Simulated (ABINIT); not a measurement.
# A GW chain in ABINIT: Ca2Sn (Fm-3m), part 2 of 2

Wanted: ground state, empty states, screening and self-energy for Ca2Sn (Fm-3m).

ABINIT 10.8.3; PBEsol and many-body steps on it, plane waves. Known limits of the many-body steps: not at the basis limit; exchange with frozen shells missing; mesh may overstate the screening; no spin-orbit coupling; coarse k mesh.

So far. Step 2 (Ground state): The gap is indirect, with the least direct gap 0.06 eV higher. Step 3 (Empty states on the mesh, 2×2×2 mesh, 67 bands): On this mesh the gap is 0.631 eV.

### 4. Screening, 2×2×2 mesh, 61 bands, screening to 87.1 eV

The RPA dielectric matrix is built and inverted for each q.

This step: RPA screening on PBEsol, plane waves, norm-conserving pseudopotentials.

Input file run.abi:

```
acell 3*1.0 Angstrom
rprim 
  0.000000000000 3.780530860000 3.780530860000
  3.780530860000 0.000000000000 3.780530860000
  3.780530860000 3.780530860000 0.000000000000
ntypat 2
znucl 20 50
natom 3
typat 1 1 2
xred 
  0.750000000000 0.750000000000 0.750000000000
  0.250000000000 0.250000000000 0.250000000000
  0.000000000000 0.000000000000 0.000000000000
pp_dirpath "pseudos"
pseudos "Ca.upf, Sn.upf"
ecut 32
ngkpt 2 2 2
nshiftk 1
shiftk 0 0 0
kptopt 1
chksymbreak 0
istwfk *1
occopt 1
irdwfk 1
optdriver 3
nband 61
ecuteps 3.2
inclvkb 2
awtr 1
symchi 1
indata_prefix "in"
outdata_prefix "out"
tmpdata_prefix "tmp"
```

Run with:

```console
$ OMP_NUM_THREADS=1 mpirun -n 4 abinit run.abi > log
```

Numbers of over 12 decimals in the logs are rounded to 6 here.

Log:

```text
.Version 10.8.3 of ABINIT. v10.8.2 released Aug 2026.

 Symmetries : space group Fm -3 m (#225); Bravais cF (face-center cubic)
[... echo of the input left out ...]
== DATASET  1 ==================================================================
-   mpi_nproc: 4, omp_nthreads: 1 (-1 if OMP is not activated)

--- !DatasetInfo
iteration_state: {dtset: 1, }
dimensions: {natom: 3, nkpt: 3, mband: 61, nsppol: 1, nspinor: 1, nspden: 1, mpw: 6346, }
cutoff_energies: {ecut:  32.0, pawecutdg:  -1.0, }
electrons: {nelect:   3.40000000E+01, charge:   0.00000000E+00, occopt:   1.00000000E+00, tsmear:   1.00000000E-02, }

 SCREENING: Calculation of the susceptibility and dielectric matrices

 Based on a program developped by R.W. Godby, V. Olevano, G. Onida, and L. Reining.
 Incorporated in ABINIT by V. Olevano, G.-M. Rignanese, and M. Torrent.
.Using double precision arithmetic ; gwpc =  8

[... cell and pseudopotentials left out ...]
--------------------------------------------------------------------------------

 ==== K-mesh for the wavefunctions ====
 Number of points in the irreducible wedge :     3
[... list of points left out ...]
 Together with 48 symmetry operations and time-reversal symmetry
 yields     8 points in the full Brillouin Zone.

 ==== Q-mesh for the screening function ====
 Number of points in the irreducible wedge :     3
[... list of points left out ...]
 Together with 48 symmetry operations and time-reversal symmetry
 yields     8 points in the full Brillouin Zone.

 setmesh: FFT mesh size selected  =    36x   36x   36
          total number of points  =        46656

 vcoul_init : cutoff-mode = AUXILIARY_FUNCTION
 q-points for optical limit:   1
     1)      0.000010    0.000020    0.000030

- screening: taking advantage of time-reversal symmetry
- Maximum band index for partially occupied states nbvw = 17
- Remaining bands to be divided among processors   nbcw = 44
- Number of bands treated by each node ~11

 Number of electrons calculated from density =   34.0000; Expected =   34.0000
 average of density, n =  0.046622
 r_s =    1.7236
 omega_plasma =   20.8282 [eV]

 calculating chi0 at frequencies [eV] :
  1    0.000000E+00    0.000000E+00
  2    0.000000E+00    2.082824E+01

--------------------------------------------------------------------------------
  q-point number  1        q = ( 0.000000, 0.000000, 0.000000) [r.l.u.]
--------------------------------------------------------------------------------
[... chi0 elements left out ...]
 For q-point:  0.000010 0.000020 0.000030
  dielectric constant =  46.7184
  dielectric constant without local fields =  60.3785

  Average fulfillment of the sum rule on Im[epsilon] for q-point    1 :     43.71  [%]
[... wings left out ...]
  q-point number  2        q = ( 0.500000, 0.000000, 0.000000) [r.l.u.]
--------------------------------------------------------------------------------
[... chi0 elements left out ...]
  Average fulfillment of the sum rule on Im[epsilon] for q-point    2 :     50.73  [%]

 [... 1 further q-points ...]
```

Run time: 5.1 s. Hardware: 4 MPI ranks of Arm Neoverse V2, shared host; peak memory 0.62 GiB.

Numbers from this step:

| Property | Result |
| --- | --- |
| ε∞ with local fields, on this mesh, along the program's q direction | 46.72 |
| the same without local fields | 60.38 |
| plasma frequency | 20.83 eV |
| plane waves in the screening matrix | 181 |

Local fields lower ε∞ by 23 %. On a Γ-centred mesh this coarse the value itself is usually too large, while a short band sum pulls it down.

### 5. Self-energy, 2×2×2 mesh, 61 bands, screening to 87.1 eV

The self-energy is evaluated for the states that the input lists, and the levels follow from it, in one-shot runs by the linearised quasiparticle equation.

This step: G0W0 on PBEsol, plane waves, norm-conserving pseudopotentials.

run.abi, as its differences from that of step 4:

```diff
@@ -24,8 +24,19 @@
 irdwfk 1
-optdriver 3
+optdriver 4
 nband 61
+gwcalctyp 0
+ecutsigx 32
+symsigma 1
+nkptgw 3
+kptgw 
+  0.5000000000 0.0000000000 0.0000000000
+  0.5000000000 0.5000000000 0.0000000000
+  0.0000000000 0.0000000000 0.0000000000
+bdgw 
+  16 19
+  16 19
+  15 20
 ecuteps 3.2
-inclvkb 2
-awtr 1
-symchi 1
+irdscr 1
+ppmodel 1
 indata_prefix "in"
```

Log:

```text
.Version 10.8.3 of ABINIT. v10.8.2 released Aug 2026.

 Symmetries : space group Fm -3 m (#225); Bravais cF (face-center cubic)
[... echo of the input left out ...]
== DATASET  1 ==================================================================
-   mpi_nproc: 4, omp_nthreads: 1 (-1 if OMP is not activated)

--- !DatasetInfo
iteration_state: {dtset: 1, }
dimensions: {natom: 3, nkpt: 3, mband: 61, nsppol: 1, nspinor: 1, nspden: 1, mpw: 6346, }
cutoff_energies: {ecut:  32.0, pawecutdg:  -1.0, }
electrons: {nelect:   3.40000000E+01, charge:   0.00000000E+00, occopt:   1.00000000E+00, tsmear:   1.00000000E-02, }

 SIGMA: Calculation of the GW corrections

 Based on a program developped by R.W. Godby, V. Olevano, G. Onida, and L. Reining.
 Incorporated in ABINIT by V. Olevano, G.-M. Rignanese, and M. Torrent.
.Using double precision arithmetic ; gwpc =  8

[... cell and pseudopotentials left out ...]
--------------------------------------------------------------------------------

 ==== K-mesh for the wavefunctions ====
 Number of points in the irreducible wedge :     3
[... list of points left out ...]
 Together with 48 symmetry operations and time-reversal symmetry
 yields     8 points in the full Brillouin Zone.

 ==== Q-mesh for screening function ====
 Number of points in the irreducible wedge :     3
[... list of points left out ...]
 Together with 48 symmetry operations and time-reversal symmetry
 yields     8 points in the full Brillouin Zone.

 vcoul_init : cutoff-mode = AUXILIARY_FUNCTION
 q-points for optical limit:   1
     1)      0.000010    0.000020    0.000030
 setmesh: FFT mesh size selected  =    54x   54x   54
          total number of points  =       157464

 Number of electrons calculated from density =   34.0000; Expected =   34.0000
 average of density, n =  0.046622
 r_s =    1.7236
 omega_plasma =   20.8282 [eV]

 === KS Band Gaps ===
  >>>> For spin  1
   Minimum direct gap =   0.6951 [eV], located at k-point      :   0.5000  0.5000  0.0000
   Fundamental gap    =   0.6314 [eV], Top of valence bands at :   0.5000  0.0000  0.0000
                                       Bottom of conduction at :   0.5000  0.5000  0.0000
 SIGMA fundamental parameters:
 PLASMON POLE MODEL  1
 number of plane-waves for SigmaX                 6231
 number of plane-waves for SigmaC and W            181
 number of plane-waves for wavefunctions          6231
 number of bands                                    61
 number of independent spin polarizations            1
 number of spinorial components                      1
 number of k-points in IBZ                           3
 number of q-points in IBZ                           3
 number of symmetry operations                      48
 number of k-points in BZ                            8
 number of q-points in BZ                            8
 number of frequencies for dSigma/dE                 9
 frequency step for dSigma/dE [eV]                0.25
 number of omega for Sigma on real axis              0
 max omega for Sigma on real axis  [eV]           0.00
 zcut for avoiding poles [eV]                     0.10

 EPSILON^-1 parameters (SCR file):
 dimension of the eps^-1 matrix on file            181
 dimension of the eps^-1 matrix used               181
 number of plane-waves for wavefunctions          6231
 number of bands                                    61
 number of q-points in IBZ                           3
 number of frequencies                               2
 number of real frequencies                          1
 number of imag frequencies                          1

 matrix elements of self-energy operator (all in [eV])

 Perturbative Calculation

--- !SelfEnergy_ee
iteration_state: {dtset: 1, }
kpoint     : [   0.500,    0.000,    0.000, ]
spin       : 1
KS_gap     :    2.299
QP_gap     :    3.273
Delta_QP_KS:    0.974
data: !SigmaeeData |
     Band     E0 <VxcDFT>   SigX SigC(E0)      Z dSigC/dE  Sig(E)    E-E0       E
       16   3.441 -10.359 -11.638   1.416   0.778  -0.285 -10.253   0.107   3.548
       17   3.441 -10.359 -11.638   1.416   0.778  -0.285 -10.253   0.107   3.548
       18   5.741 -10.260  -4.940  -3.912   0.768  -0.303  -9.179   1.080   6.821
       19   5.741 -10.260  -4.940  -3.912   0.768  -0.303  -9.179   1.080   6.821

--- !SelfEnergy_ee
iteration_state: {dtset: 1, }
kpoint     : [   0.500,    0.500,    0.000, ]
spin       : 1
KS_gap     :    0.695
QP_gap     :    1.347
Delta_QP_KS:    0.651
data: !SigmaeeData |
     Band     E0 <VxcDFT>   SigX SigC(E0)      Z dSigC/dE  Sig(E)    E-E0       E
       16   3.378  -9.815 -11.513   1.554   0.776  -0.289  -9.927  -0.112   3.266
       17   3.378  -9.815 -11.513   1.554   0.776  -0.289  -9.927  -0.112   3.266
       18   4.073  -7.706  -3.683  -3.333   0.782  -0.279  -7.167   0.540   4.612
       19   4.956  -9.990  -4.968  -3.718   0.769  -0.300  -8.988   1.002   5.958

--- !SelfEnergy_ee
iteration_state: {dtset: 1, }
kpoint     : [   0.000,    0.000,    0.000, ]
spin       : 1
KS_gap     :    1.830
QP_gap     :    2.143
Delta_QP_KS:    0.313
data: !SigmaeeData |
     Band     E0 <VxcDFT>   SigX SigC(E0)      Z dSigC/dE  Sig(E)    E-E0       E
       15   3.235 -10.307 -11.359   1.300   0.770  -0.298 -10.116   0.191   3.426
       16   3.235 -10.307 -11.359   1.300   0.770  -0.298 -10.116   0.191   3.426
       17   3.235 -10.307 -11.359   1.300   0.770  -0.298 -10.116   0.191   3.426
       18   5.065  -8.503  -4.506  -3.356   0.785  -0.274  -8.000   0.504   5.569
       19   5.329 -11.390  -5.593  -3.989   0.758  -0.319 -10.019   1.371   6.700
       20   5.329 -11.390  -5.593  -3.989   0.758  -0.319 -10.019   1.371   6.700

 New Fermi energy :        1.499388E-01 Ha ,    4.080042E+00 eV

 === QP Band Gaps ===
  >>>> For spin  1
   Minimum direct gap =   1.3465 [eV], located at k-point      :   0.5000  0.5000  0.0000
   Fundamental gap    =   1.0643 [eV], Top of valence bands at :   0.5000  0.0000  0.0000
                                       Bottom of conduction at :   0.5000  0.5000  0.0000

== END DATASET(S) ==============================================================
================================================================================

 -outvars: echo values of variables after computation  --------
           etotal      0.0000000000E+00
            nband          61
             nkpt           3
          spgroup         225
 [... the other variables as echoed above ...]

 Calculation completed.
```

Run time: 4.5 s. Hardware: 4 MPI ranks; peak memory 0.81 GiB; 18 s of CPU time.

This step gave:

```yaml
g0w0_gap_on_the_points_computed: 1.064 eV
starting_gap_on_the_mesh: 0.6313 eV
k_of_the_valence_top: 0.5, 0, 0
k_of_the_conduction_bottom: 0.5, 0.5, 0
z_at_the_valence_top: 0.778
z_at_the_conduction_bottom: 0.782
least_direct_g0w0_gap_on_the_computed_points: 1.346 eV
```

The gap on the mesh goes from 0.63 eV to 1.06 eV, a correction of +0.43 eV.

Limits: finite bands, cutoff and mesh; exchange with frozen shells missing; no spin-orbit coupling; coarse k mesh. v1 is the top filled band, c1 the lowest empty one. Levels before and after the correction, in eV, zero at the valence-band top of each column:

|  | conduction bottom | valence top |
| --- | --- | --- |
| Kohn-Sham | 0.63 | 0.00 |
| G0W0 | 1.06 | 0.00 |

|  | level | energy (eV) |
| --- | --- | --- |
| Kohn-Sham | (0.5 0 0) v2-v1 | 0.000 |
| Kohn-Sham | (0.5 0 0) c1-c2 | 2.299 |
| Kohn-Sham | (0.5 0.5 0) v2-v1 | -0.064 |
| Kohn-Sham | (0.5 0.5 0) c1 | 0.631 |
| Kohn-Sham | (0.5 0.5 0) c2 | 1.515 |
| G0W0 | (0.5 0 0) v2-v1 | 0.000 |
| G0W0 | (0.5 0 0) c1-c2 | 3.273 |
| G0W0 | (0.5 0.5 0) v2-v1 | -0.282 |
| G0W0 | (0.5 0.5 0) c1 | 1.064 |
| G0W0 | (0.5 0.5 0) c2 | 2.410 |

### 6. Where the time went

Times are wall times on 4 MPI ranks of Arm Neoverse V2, shared host, good to a factor of about two.

| step | time | share | memory (GiB) |
| --- | --- | --- | --- |
| ground state | 31 s | 60 % | 0.43 |
| empty states on the mesh | 11 s | 22 % | 0.33 |
| screening | 5.1 s | 10 % | 0.62 |
| self-energy | 4.5 s | 9 % | 0.81 |

### 7. Summary of results

| Quantity | Value |
| --- | --- |
| PBEsol gap | 0.63 eV, indirect |
| G0W0 gap on the mesh | 1.06 eV |
| GW settings | 2×2×2 mesh, 61 bands, screening to 87.1 eV, Godby-Needs plasmon pole |
| known limits | not at the basis limit; exchange with frozen shells missing; mesh may overstate the screening; no spin-orbit coupling; coarse k mesh |

**Reading.** G0W0 moves the gap on the mesh from 0.63 eV to 1.06 eV (+0.43 eV), with Z of 0.78 and 0.78 at the edges. Local fields lower the RPA ε∞ on this mesh from 60.38 to 46.72; a Γ-centred mesh this coarse tends to raise both, most where the direct gap is narrow, while a short band sum lowers them. The dearest step here is «ground state». Bands and cutoff are finite, so the gap is not at the basis limit. The miss can reach some tenths of an eV and take either sign; the mesh is an error of its own. The 2×2×2 mesh is coarse for this cell, which bears on the long-range parts of exchange and screening. The norm-conserving file of at least one element keeps a d shell over frozen s and p shells of the same row. Exchange with those shells is missing from the self-energy, an error of 0.3 to 0.9 eV in cases checked, whose sign depends on which edge lies on those atoms. The RPA ε∞ on this mesh reaches over 25; with a narrow direct gap a coarse mesh can overstate it, and the correction is then too small. The many-body steps are scalar-relativistic: spin-orbit coupling is not in them.

[Paths, hosts, dates, memory and timing lines, banners, echoed tables and standing remarks are left out of the program output.]

[Logs are printed without paths, hosts, clocks, repeated set-up lines and the standing remarks that a program may print on its own settings, such as how far it seeks lower states.]

[Runs of the session that timed out or met a known fault of the program may be left out.]

[Hosts, paths, dates, database ids (printed as entryN), source tags and the programs' standing remarks are cut or masked in the printed files.]

[G0W0 gaps are taken among the corrected bands and points alone; a level outside them can change the order at an edge.]

[Where the unnamed code stands beside ABINIT at settings called matched, ABINIT's density can come from a denser mesh and the files from another edition; pairs whose starting gaps differed by over 0.03 eV were left out, so agreement reads better than it is.]
